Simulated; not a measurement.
Entries from a set of simulations; values are calculated unless marked as measured.

**Structural relaxation of a frame of liquid dimethylformamide from 298 K (120 atoms)**

The cell holds 120 atoms: 30 C, 10 N, 10 O and 70 H. Its edges and angles: a = 10.872 Å, b = 10.872 Å, c = 10.872 Å, α = 90.0°, β = 90.0°, γ = 90.0°. 10 dimethylformamide placed at random, at 0.945 g/cm^3; overlaps pushed apart, then 10 ps at 398 K with MMFF94 bonds, angles, torsions, charges and radii (Halgren, J. Comput. Chem. 17, 490 (1996)) in harmonic and 12-6 forms. Snapshot after 20 ps at 298 K and fixed volume. The density is a measured one.; then relaxed.

| Property | Result |
| --- | --- |
| method | Kohn-Sham DFT, PBEsol, PAW (set soft_2), plane waves |
| program | unnamed code |
| settings of one run | cutoff 420 eV, 1×1×1 k-mesh, Fermi-Dirac occupations, smearing width 0.05 eV, threads 4, repeats 1×1×1 |
| cost | 3 runs, 3.8 min in all on 4 threads of Arm Neoverse V1, shared host (the runs of this entry) |
| notes | One k-point samples the zone, so gaps and level spacings can miss the band edges. The program’s warnings: xc potential rough in thin density. Filled and empty levels are parted by 4.53 eV (at Γ alone); a semilocal functional tends to put such gaps too low. In a disordered cell it changes from sample to sample and from frame to frame. |
| energy change in the relaxation | -45.52 meV/atom |
| r.m.s. displacement | 1.051 Å |
| largest displacement | 2.35 Å |
| free energy per atom | -149.1675 eV/atom |
| pressure | -0.06006 GPa |
| r.m.s. force component | 0.01135 eV/Å |
| spacing of highest filled and lowest empty level | 4.534 eV |
| wall time of the 3 DFT runs | 3.8 min |

Relaxation lowers the energy by 45.5 meV/atom and moves atoms by 1.1 Å r.m.s.; the r.m.s. force component goes from 0.88 to 0.011 eV/Å, the pressure goes from 0.81 to -0.060 GPa, and the gap from 4.13 to 4.53 eV. By the final cutoffs no bond was broken or made. From the first step to the last the energy fell by 5.463 eV, and the largest move was 2.35 Å (H66).

[Hosts, paths, dates, database ids (printed as entryN), source tags and the programs' standing remarks are cut or masked in the printed files.]

[The MMFF94 radii named for the starting cell were scaled by 0.96; in molecules described by MMFF94, hydrogen bound to N, O or S took a small fixed 12-6 site in their place.]
